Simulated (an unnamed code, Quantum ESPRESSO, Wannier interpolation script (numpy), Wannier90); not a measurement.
## FeGe: Hall response at cheaper and tighter settings

Cheaper and tighter settings are run for FeGe. Which results move, and what do they cost?

Calculated with the unnamed code; PBE, plane waves, spinors with spin–orbit coupling; Wannier interpolation.

The database entry behind the starting cell differs from later determinations by our own check (about 0.2 % short), so it need not match the best structure at ambient conditions.

## Step 1: The structure

The structure is cubic, space group P2_13 (No. 198). The conventional cell has a = 4.689 Å, b = 4.689 Å, c = 4.689 Å, α = 90.00°, β = 90.00°, γ = 90.00°. Fe has 7 Ge at 2.38 to 2.64 Å nearest. Ge has 7 Fe at 2.38 to 2.64 Å nearest. Farther neighbours are not listed.

The cell is taken from the Crystallography Open Database. 

## Step 2: The state with spin–orbit coupling, the unnamed code

Without spin–orbit coupling the anomalous Hall conductivity of a collinear magnet vanishes, so the run uses two-component states. It also sets the energy scale for the windows of the Wannier step. With the coupling on, the direction of the moments lowers the symmetry and decides which components may be finite. A path through the zone is solved too, as a test for the model.

Starting order: parallel moments, majority spin along (0.00, 0.00, 1.00).

File input.yaml:

```yaml
crystal:
  lattice:
    - [4.689, 0.0, 0.0]
    - [0.0, 4.689, 0.0]
    - [0.0, 0.0, 4.689]
  atoms:
    - { symbol: Fe, position: [0.135, 0.135, 0.135], spin: 2.8, spin_axis: [0.0, 0.0, 1.0] }
    - { symbol: Fe, position: [0.365, 0.865, 0.635], spin: 2.8, spin_axis: [0.0, 0.0, 1.0] }
    - { symbol: Fe, position: [0.635, 0.365, 0.865], spin: 2.8, spin_axis: [0.0, 0.0, 1.0] }
    - { symbol: Fe, position: [0.865, 0.635, 0.365], spin: 2.8, spin_axis: [0.0, 0.0, 1.0] }
    - { symbol: Ge, position: [0.842, 0.842, 0.842] }
    - { symbol: Ge, position: [0.658, 0.158, 0.342] }
    - { symbol: Ge, position: [0.342, 0.658, 0.158] }
    - { symbol: Ge, position: [0.158, 0.342, 0.658] }
kpoints:
  mp_grid: { grid: [4, 4, 4] }
  band_path:
    path:
      - [0.0, 0.0, 0.0]
      - [0.0, 0.5, 0.0]
      - [0.5, 0.5, 0.0]
      - [0.0, 0.0, 0.0]
      - [0.5, 0.5, 0.5]
      - [0.0, 0.5, 0.0]
    npoints: 15
scf:
  occupations: { method: fermi_dirac, width: 0.05 }
  n_extra_bands: 58
  max_iter: 120
  lower_state_search: "off"
hamiltonian:
  xc: pbe
  pseudopotentials: { kind: nc_fr }
magnetization:
  noncollinear: true
  spin_orbit: true
basis:
  ecutwfc: 860.0
output:
  write_bands: true
  eigenvalues: true
checkpoint:
  write: ck
```

Run with:

```bash
$ dft run input.yaml --threads 8 --pin off --max-ram 24576MiB --backend cpu --events-out ev --progress --plain --runs-dir out
```

Numbers of over 12 decimals in the logs are rounded to 6 here.

The log of the run:

```text
Warning: basis.ecutwfc = 860 eV is below the records' recommended 1224.512381 eV, and the density's cutoff is lower with it unless basis.ecutrho_ratio is high enough to keep the records' density cutoff: compare with a run at a higher cutoff
scf.n_extra_bands = 58 over 120 filled bands (N_el = 120.0): the run solves 178 bands
Engine: dft, aarch64-unknown-linux-gnu
Pseudopotentials: kind: nc_fr
[...]
k-point 0: bands = [... 116 lower, 17.2631, 17.2776, 17.8849, 17.9005, 17.9177, 18.0560, 18.0575, 18.7383, ... 54 higher]
  k-point 1: bands = [... 116 lower, 17.1244, 17.5154, 17.7384, 17.9546, 18.0562, 18.0957, 18.2263, 18.4797, ... 54 higher]
  k-point 2: bands = [... 116 lower, 17.1038, 17.1443, 17.7683, 17.7949, 18.0426, 18.0880, 18.3816, 18.3917, ... 54 higher]
  k-point 35: bands = [... 116 lower, 17.3332, 17.3332, 17.4003, 17.4003, 17.5400, 17.5400, 17.7360, 17.7360, ... 54 higher]
[key lines of the parts left out:]
SCF converged after 21 iterations
Magnetization: |M| = 4.5620 μB,  M = (-0.0000, +0.0000, +4.5620) μB
Free energy (F): -23356.712424 eV
Fermi energy:    17.716231 eV
```

Run time: 5.5 min. Hardware: 8 threads of Arm Neoverse V1, shared host; peak memory 6.8 GiB; 44 min of CPU time.

Read from the output:

```
Fermi energy  : 17.72 eV
magnetization : 4.562 μB
```

The run ends ferromagnetic, in the typed pattern.

The cutoff lies under the one recommended for these potentials, to save time; total energies need not be converged at it.

## Step 3: The Wannier set

The dense sums are done on a tight-binding model made from this coarse mesh. The frozen window covers the Fermi energy, where the model has to be best; the outer window reaches high to give the trial orbitals states to project on.

Trial orbitals: Fe 4s, Fe 4p, Fe 3d, Ge 4s and Ge 4p (104 spinor functions). The windows are counted from the Fermi energy of the run before: outer to 45.3 eV above it, frozen to 2.0 eV.

input.yaml, the sections that differ from step 2:

```yaml
kpoints:
  mp_grid: { grid: [4, 4, 4] }
checkpoint:
  read: ck
  post_process_only: true
output:
  wannier:
    kmesh: [3, 3, 3]
    projections:
      - { species: Fe, l: s, shell: 4 }
      - { species: Fe, l: p, shell: 4 }
      - { species: Fe, l: d, shell: 3 }
      - { species: Ge, l: s, shell: 4 }
      - { species: Ge, l: p, shell: 4 }
    seedname: w
    disentanglement:
      window: [4.19, 62.98]
      frozen_window: [4.19, 19.72]
      conv_tol: 1.0e-07
      mix: 1.0
    minimise: true
    stability_check: false
    conv_tol: 1.0e-05
    max_iter: 1500
    write_tb: true
    ahc: { kmesh: [9, 9, 9], sigma_tolerance_s_per_cm: 10.0 }
# crystal, scf, hamiltonian, magnetization, basis: as in step 2
```

The log of the run:

```text
Warning: basis.ecutwfc = 860 eV is below the records' recommended 1224.512381 eV, and the density's cutoff is lower with it unless basis.ecutrho_ratio is high enough to keep the records' density cutoff: compare with a run at a higher cutoff
Fe: the file doesn't list 4p, so it is added from the neutral free atom
scf.n_extra_bands = 58 over 120 filled bands (N_el = 120.0): the run solves 178 bands
Engine: dft, aarch64-unknown-linux-gnu
[...]
Error: <dir> MLWF gauge products (tight-binding model / AHC scan) refused: spread minimisation did not converge (1500 line searches; its last line searches changed the spread by 2.9e-5 Å² at most; in the .spreads.toml file omega_d_ang2 is 9.827e-4 of an omega_total_ang2 of 7.581e1) — output.wannier.max_iter raises the budget of line searches: a rerun under a larger one that converges, or whose omega_d_ang2 + omega_od [...]
[key lines of the parts left out:]
Magnetization: |M| = 4.5620 μB,  M = (-0.0000, +0.0000, +4.5620) μB
Free energy (F): -23356.712424 eV
Fermi energy:    17.716231 eV
```

It took 9.8 min on 8 threads; peak memory 10 GiB.

The run ended with an error.

The program's message: “Error: <dir> MLWF gauge products (tight-binding model / AHC scan) refused: spread minimisation did not converge (1500 line searches; its last line searches changed the spread by 2.9e-5 Å² at most; in …”

The step ended without the program's own results. The overlaps were written before that, so the next step builds its model from them.

## Step 4: Berry-phase sums

Now the model is summed over the zone. Several meshes show the convergence; the finer ones use the symmetry of the state to skip equivalent points.

A script picks the subspace from the projections, lowers the spread by a short descent, and takes spin and orbital operators from the orthonormalised projections. Pairs of states closer than 0.02 eV are damped in the spin and orbital sums (the key broadening serves the optics alone). Meshes are rounded to multiples of the Wannier mesh, and the results are averaged over the point group, which imposes its zeros and equalities. The tops of the windows are set anew from the energies on the Wannier mesh. Vectors are given as (σ_yz, σ_zx, σ_xy). The axis is that of the majority spin, which the programs print as a positive magnetization (up less down electrons); the magnetic moment of electrons points against their spin, so papers that count along it give the other sign.

File berry.in:

```
seed = w
model = projections
fermi_energy = 17.71623
temperature = 300
threads = 8
electrons = 48
moments = 0.013 -0.011 1.212  -0.013 0.011 1.212  -0.013 -0.011 1.212  0.013 0.011 1.212  -0.000 0.000 -0.053  0.000 -0.000 -0.053  0.000 0.000 -0.053  -0.000 -0.000 -0.053
meshes = 15 15 15  30 30 30  45 45 45
reduce_mesh = true
outer_window = 4.19 62.60
frozen_window = 4.19 19.72
subspace_iterations = 15
spread_steps = 150
start = atomic
broadening = 0.05
plane = -0.5 -0.0 -0.5  1 0 0  0 0 1
plane_points = 61
node_window = 0.2
node_mesh = 10
tight_binding_limit = true
bands_file = bands.tsv
path = 0 0 0  0 0.5 0  0.5 0.5 0  0 0 0  0.5 0.5 0.5  0 0.5 0
check_window = 1.5
```

Run with:

```bash
$ python berry.py berry.in
```

The log of the run:

```text
Wannier interpolation of Berry-phase quantities

 bands 318, functions 104, k-points 27 (3 3 3), neighbours 6
 states in the outer window: 226 to 245; frozen: 57 to 59
 subspace: Omega_I = 67.9097 A^2 after 15 iterations; least singular value of the projections 1.37e-01; spread descent 150 steps; share on the trial orbitals 0.9849
 total spread 86.5410 A^2
   n      centre (A)                     spread (A^2)
   1    0.3462    0.2812    0.4445     0.8665
   2    0.3563    0.1651    0.5620     0.8697
   3    1.9983    4.4078    2.7890     0.8665
   4    1.9882    4.5239    2.9065     0.8697
   5    2.6907    2.0633    4.2445     0.8665
   6    2.7008    2.1794    4.1270     0.8697
[...]
sums are averaged over 4 operations of the point group (2 with time reversal)
 Fermi level of the model for 48 electrons at 300 K: 17.7196 eV (+3 meV from the typed one)

 bands on the path within 1.5 eV of the Fermi level: miss against the run's own, r.m.s. 22.0 meV, largest 187 meV (3188 levels)
 model ready after 143 s

 anomalous Hall conductivity at the Fermi level (S/cm)
   mesh            T = 0: yz          zx          xy    |  T: yz          zx          xy       seconds   points summed
   15   15   15          0.0         0.0     -2682.4  |         0.0         0.0      -249.3      19.8      3375
   30   30   30          0.0         0.0        43.8  |         0.0         0.0       -34.5      55.9      9720
   45   45   45          0.0         0.0       -31.8  |         0.0         0.0       -53.3     146.0     25920
 mesh 15 15 15: spin Hall z:xy x:yz y:zx      17.4     131.6     108.8; orbital    1595.4    1557.8    1594.5; Nernst   0.000   0.000   0.965
 mesh 30 30 30: spin Hall z:xy x:yz y:zx      16.8     107.0     128.1; orbital    1592.0    1556.6    1588.0; Nernst   0.000   0.000  -0.018
 mesh 45 45 45: spin Hall z:xy x:yz y:zx      19.1     102.4     119.9; orbital    1593.0    1555.5    1590.9; Nernst   0.000   0.000   0.303
 without the off-diagonal position elements, mesh 30 30 30, at T:         0.0         0.0       -34.7
 largest part removed by the averaging on the shifted mesh 15 15 15 (noise of model and mesh): ahc 43, shc 18, ohc 87

 at the Fermi level, T = 300 K: states below 48.000, density of states 7.598 /eV a cell
 anomalous Nernst conductivity yz zx xy (A/(m K)):     0.000     0.000     0.303
 plasma energies xx yy zz (eV):    2.259    2.280    2.277
 spin moment of the model (muB):    0.000    0.000    4.701
 orbital moment about the atoms (muB):   0.0000   0.0000   0.2038
 spin Hall conductivity ((hbar/e) S/cm); rows current, columns field
   x         0.0        0.0        0.0
             0.0        0.0      102.4
             0.0       -2.4        0.0
   y         0.0        0.0       -5.2
             0.0        0.0        0.0
           119.9        0.0        0.0
   z         0.0       19.1        0.0
           -11.7        0.0        0.0
             0.0        0.0        0.0
 orbital (atom-centred) Hall conductivity ((hbar/e) S/cm); rows current, columns field
   x         0.0        0.0        0.0
             0.0        0.0     1555.5
             0.0    -1718.3        0.0
   y         0.0        0.0    -1712.5
             0.0        0.0        0.0
          1590.9        0.0        0.0
   z         0.0     1593.0        0.0
         -1792.6        0.0        0.0
             0.0        0.0        0.0
 Berry curvature dipole D_ab:   0.0100   0.0000   0.0000   0.0000   0.0092   0.0000   0.0000   0.0000  -0.0084

[...]
curvature map on 61 x 61 points: largest |Omega| x y z (A^2)      214.6      687.5      752.6

 touching points of neighbouring bands within 0.2 eV: 40 found (71 s; the search isn't exhaustive)
    k (fractional)              lower band  E-EF (eV)  Chern number
  -0.4983  -0.3019  -0.4331       51       0.013 line or unresolved
   0.3012  -0.3968   0.3325       48      -0.114 line or unresolved
  -0.4853   0.2244   0.0493       47      -0.138 line or unresolved
  -0.4199   0.3031  -0.4888       48      -0.200 line or unresolved
   0.4630   0.1256   0.3510       49       0.126 line or unresolved
   0.4310  -0.4998  -0.4553       51      -0.091 line or unresolved
  -0.3017   0.3957   0.3313       48      -0.114 line or unresolved
  -0.2541   0.4575   0.4987       51       0.036 line or unresolved
   0.3894  -0.4908  -0.1461       51       0.117 line or unresolved
   0.4254  -0.4637   0.1133       51       0.113 line or unresolved
   0.1155  -0.4957  -0.3514       49       0.119 line or unresolved
  -0.0320   0.4824   0.4307       51       0.121 line or unresolved
   0.0793  -0.4992   0.3872       51       0.135 line or unresolved
   0.1259  -0.4955   0.3406       49       0.120 line or unresolved
   0.4152  -0.4950  -0.0132       50       0.125 line or unresolved
   0.4993   0.0028  -0.1775       47      -0.069 line or unresolved
   0.3359  -0.1125   0.4467       50       0.141 line or unresolved
  -0.4982   0.2874  -0.2332       49       0.105 line or unresolved
  -0.1182  -0.0585   0.2271       48       0.187 line or unresolved
  -0.3382  -0.2870   0.3191       48      -0.079 line or unresolved
  -0.3392   0.2861   0.3174       48      -0.078 line or unresolved
  -0.4207   0.4814  -0.0627       50       0.118 line or unresolved
   0.3634  -0.4964  -0.1482       49       0.122 line or unresolved
   0.3241  -0.4976   0.3869       49      -0.174 line or unresolved
  -0.3392   0.4991   0.0546       49       0.160 line or unresolved
   0.4859  -0.2078  -0.0420       47      -0.110 line or unresolved
  -0.4162  -0.4919   0.0359       51       0.129 line or unresolved
   0.3389  -0.2870   0.3169       48      -0.078 line or unresolved
   0.3464   0.3988  -0.3896       50      -0.060 line or unresolved
  -0.3773  -0.3805  -0.2996       51       0.095 line or unresolved
  -0.0830   0.4014   0.4936       50       0.119 line or unresolved
   0.4133   0.0000  -0.4976       50       0.114 line or unresolved
  -0.4994  -0.0078   0.1630       47      -0.056 line or unresolved
  -0.2958   0.0006   0.4333       49       0.170 line or unresolved
  -0.4995   0.0097  -0.4038       49       0.142 line or unresolved
  -0.2803   0.3289  -0.2870       48      -0.050 line or unresolved
  -0.1927   0.2107  -0.1956       49       0.088       -1
   0.4086   0.4967   0.0253       49       0.123 line or unresolved
   0.0021  -0.4154   0.4937       50       0.124 line or unresolved
  -0.1570  -0.4006   0.3069       49       0.098 line or unresolved

 done after 529 s
```

It took 8.8 min on 8 threads; peak memory 1.5 GiB.

The model follows the run's bands within 1.5 eV of the Fermi energy to 22 meV r.m.s. and 187 meV at worst, inside the 50 and 400 meV that were set as limits.

On the meshes from coarse to fine the Hall conductivity along the spin axis at 300 K reads -249, -35 and -53 S/cm. The last step changes it by about 35 %, so the sum is not converged.

On the meshes from coarse to fine the spin Hall component z:xy at 300 K reads 17, 17 and 19 (hbar/e) S/cm. The value is small, and the last step changes it by about 2.

T = 300 K, mesh [45, 45, 45]. Table of anomalous Hall conductivity, xy by shift of the Fermi energy, zero at the neutral filling:

| shift of the Fermi energy (eV) | anomalous Hall conductivity, xy (S/cm) |
| --- | --- |
| -1.50 | 190 |
| -1.40 | -74.1 |
| -1.35 | -273 |
| -1.25 | 11.8 |
| -1.20 | 151 |
| -1.10 | 145 |
| -1.00 | -174 |
| -0.95 | -164 |
| -0.85 | -185 |
| -0.75 | -273 |
| -0.70 | -532 |
| -0.60 | -693 |
| -0.55 | -525 |
| -0.45 | -349 |
| -0.35 | -447 |
| -0.30 | -413 |
| -0.20 | -275 |
| -0.10 | -47.4 |
| -0.05 | -34 |
| 0.00 | -53.3 |
| 0.05 | -77.8 |
| 0.10 | -62.5 |
| 0.20 | -14 |
| 0.30 | -10.7 |
| 0.35 | -45.8 |
| 0.45 | -115 |
| 0.55 | -121 |
| 0.60 | -120 |
| 0.70 | -184 |
| 0.75 | -203 |
| 0.85 | -95.9 |
| 0.95 | -77.6 |
| 1.00 | -81.7 |
| 1.10 | -94.5 |
| 1.20 | -82.3 |
| 1.25 | -81.3 |
| 1.35 | -29.5 |
| 1.40 | -72.2 |
| 1.50 | -98.2 |

T = 300 K, mesh [45, 45, 45]. Table of spin Hall conductivity, z:xy by shift of the Fermi energy, zero at the neutral filling:

| shift of the Fermi energy (eV) | spin Hall conductivity, z:xy ((hbar/e) S/cm) |
| --- | --- |
| -1.50 | -148 |
| -1.35 | -177 |
| -1.20 | -81.7 |
| -1.05 | -58.5 |
| -0.95 | -119 |
| -0.80 | -150 |
| -0.65 | -325 |
| -0.50 | -150 |
| -0.35 | -156 |
| -0.20 | -54.9 |
| -0.05 | 16.9 |
| 0.00 | 19.1 |
| 0.05 | 21.1 |
| 0.20 | 26.3 |
| 0.35 | 69.1 |
| 0.50 | 56.6 |
| 0.65 | 89 |
| 0.80 | 83.5 |
| 0.95 | 64.8 |
| 1.05 | 84.1 |
| 1.20 | 107 |
| 1.35 | 111 |
| 1.50 | 118 |

## Step 5: SCF on spinors, the unnamed code

The chain is run anew with the cutoff, the self-consistent mesh and the top of the frozen window raised together, so their effects aren't told apart.

Starting order: parallel moments, majority spin along (0.00, 0.00, 1.00).

input.yaml, the sections that differ from step 3:

```yaml
kpoints:
  mp_grid: { grid: [5, 5, 5] }
  band_path:
    path:
      - [0.0, 0.0, 0.0]
      - [0.0, 0.5, 0.0]
      - [0.5, 0.5, 0.0]
      - [0.0, 0.0, 0.0]
      - [0.5, 0.5, 0.5]
      - [0.0, 0.5, 0.0]
    npoints: 15
basis:
  ecutwfc: 980.0
output:
  write_bands: true
  eigenvalues: true
checkpoint:
  write: ck
# crystal, scf, hamiltonian, magnetization: as in step 3
```

Run with:

```bash
$ dft run input.yaml --threads 8 --pin off --max-ram 24576MiB --backend cpu --events-out ev --progress --plain --runs-dir out
```

The log of the run:

```text
[...]
Crystal: 8 atoms, lattice volume = 103.096 Å³
Basis set: ecut = 980 eV, 7123 PW (Γ)
Bands: 178, of which v1, the nominal top of the filled ones, is band 120 counted from 1 (119 counted from 0)
Symmetry: 2 space group operations + 2 with time reversal
[...]
k-points: 45 of 125 (time reversal used)
[...]
k-point 0: bands = [... 116 lower, 17.2463, 17.2609, 17.8778, 17.8936, 17.9108, 18.0513, 18.0528, 18.7270, ... 54 higher]
  k-point 1: bands = [... 116 lower, 17.1467, 17.6203, 17.7614, 17.9520, 17.9942, 18.0591, 18.0828, 18.5302, ... 54 higher]
  k-point 2: bands = [... 116 lower, 17.0829, 17.2705, 17.7350, 17.8598, 18.0727, 18.0751, 18.3649, 18.3880, ... 54 higher]
  k-point 44: bands = [... 116 lower, 17.1746, 17.3134, 17.3950, 17.5120, 17.6649, 17.7798, 17.8343, 17.9316, ... 54 higher]
[key lines of the parts left out:]
SCF converged after 17 iterations
Magnetization: |M| = 4.6045 μB,  M = (-0.0000, +0.0000, +4.6045) μB
Free energy (F): -23361.162666 eV
Fermi energy:    17.720871 eV
```

It took 7.4 min on 8 threads; peak memory 8 GiB.

This step gave:

```
Fermi energy  : 17.72 eV
magnetization : 4.605 μB
```

The run ends ferromagnetic, in the typed pattern.

Against the run before, the free energy moves by -556 meV an atom.

## Step 6: Wannier functions

The Wannier step is made anew for this run.

Trial orbitals: Fe 4s, Fe 4p, Fe 3d, Ge 4s and Ge 4p (104 spinor functions). The windows are counted from the Fermi energy of the run before: outer to 45.3 eV above it, frozen to 3.0 eV.

input.yaml, the sections that differ from step 5:

```yaml
kpoints:
  mp_grid: { grid: [5, 5, 5] }
checkpoint:
  read: ck
  post_process_only: true
output:
  wannier:
    kmesh: [3, 3, 3]
    projections:
      - { species: Fe, l: s, shell: 4 }
      - { species: Fe, l: p, shell: 4 }
      - { species: Fe, l: d, shell: 3 }
      - { species: Ge, l: s, shell: 4 }
      - { species: Ge, l: p, shell: 4 }
    seedname: w
    disentanglement:
      window: [4.19, 62.98]
      frozen_window: [4.19, 20.72]
      conv_tol: 1.0e-07
      mix: 1.0
    minimise: true
    stability_check: false
    conv_tol: 1.0e-05
    max_iter: 1500
    write_tb: true
    ahc: { kmesh: [9, 9, 9], sigma_tolerance_s_per_cm: 50.0 }
# crystal, scf, hamiltonian, magnetization, basis: as in step 5
```

The log of the run:

```text
[...]
Fe: the file doesn't list 4p, so it is added from the neutral free atom
[...]
Crystal: 8 atoms, lattice volume = 103.096 Å³
Basis set: ecut = 980 eV, 7123 PW (Γ)
Bands: 178, of which v1, the nominal top of the filled ones, is band 120 counted from 1 (119 counted from 0)
Symmetry: 2 space group operations + 2 with time reversal
[...]
k-points: 45 of 125 (time reversal used)
[...]
k-point 44: bands = [... 116 lower, 17.1746, 17.3134, 17.3950, 17.5120, 17.6649, 17.7798, 17.8343, 17.9316, ... 54 higher]
[...]
WARN: <dir> 504 periodic images of 504 elements of H(R) lie 4.88e-4 to 1.95e-3 Å beyond their element's nearest image, near the 9.77e-4 Å window within which an element is shared among its images; whether they share it moves the interpolated H(k) by 2.8e-2 eV (Frobenius norm, root mean square over the Brillouin zone); at the model's own mesh points H(k) does not change
[key lines of the parts left out:]
Magnetization: |M| = 4.6045 μB,  M = (-0.0000, -0.0000, +4.6045) μB
Free energy (F): -23361.162666 eV
Fermi energy:    17.720871 eV
```

Run time: 14 min. Hardware: 8 threads; peak memory 12 GiB.

This step gave:

| Quantity | Value |
| --- | --- |
| gauge-invariant spread | 68.05 Å² |
| total spread | 77.89 Å² |
| line searches of the spread | 1121 |
| subspace iterations | 1366 |

(Part 1 of 2 ends here.)

[Logs and program files are shortened in this print: banners, set-up blocks, solver, clock and traceback lines can be left out without a mark of their own.]

[Logs are printed without paths, hosts, clocks, repeated set-up lines and the standing remarks that a program may print on its own settings, such as how far it seeks lower states.]

[Hosts, paths, dates, database ids (printed as entryN), source tags and the programs' standing remarks are cut or masked in the printed files.]

[Where a cell is said to come from a database of computed structures, the database is the Materials Project.]

[Lattice constants of own cells that a recipe calls measured were typed without a cited source.]

[This study's Quantum ESPRESSO runs used version 7.5.]
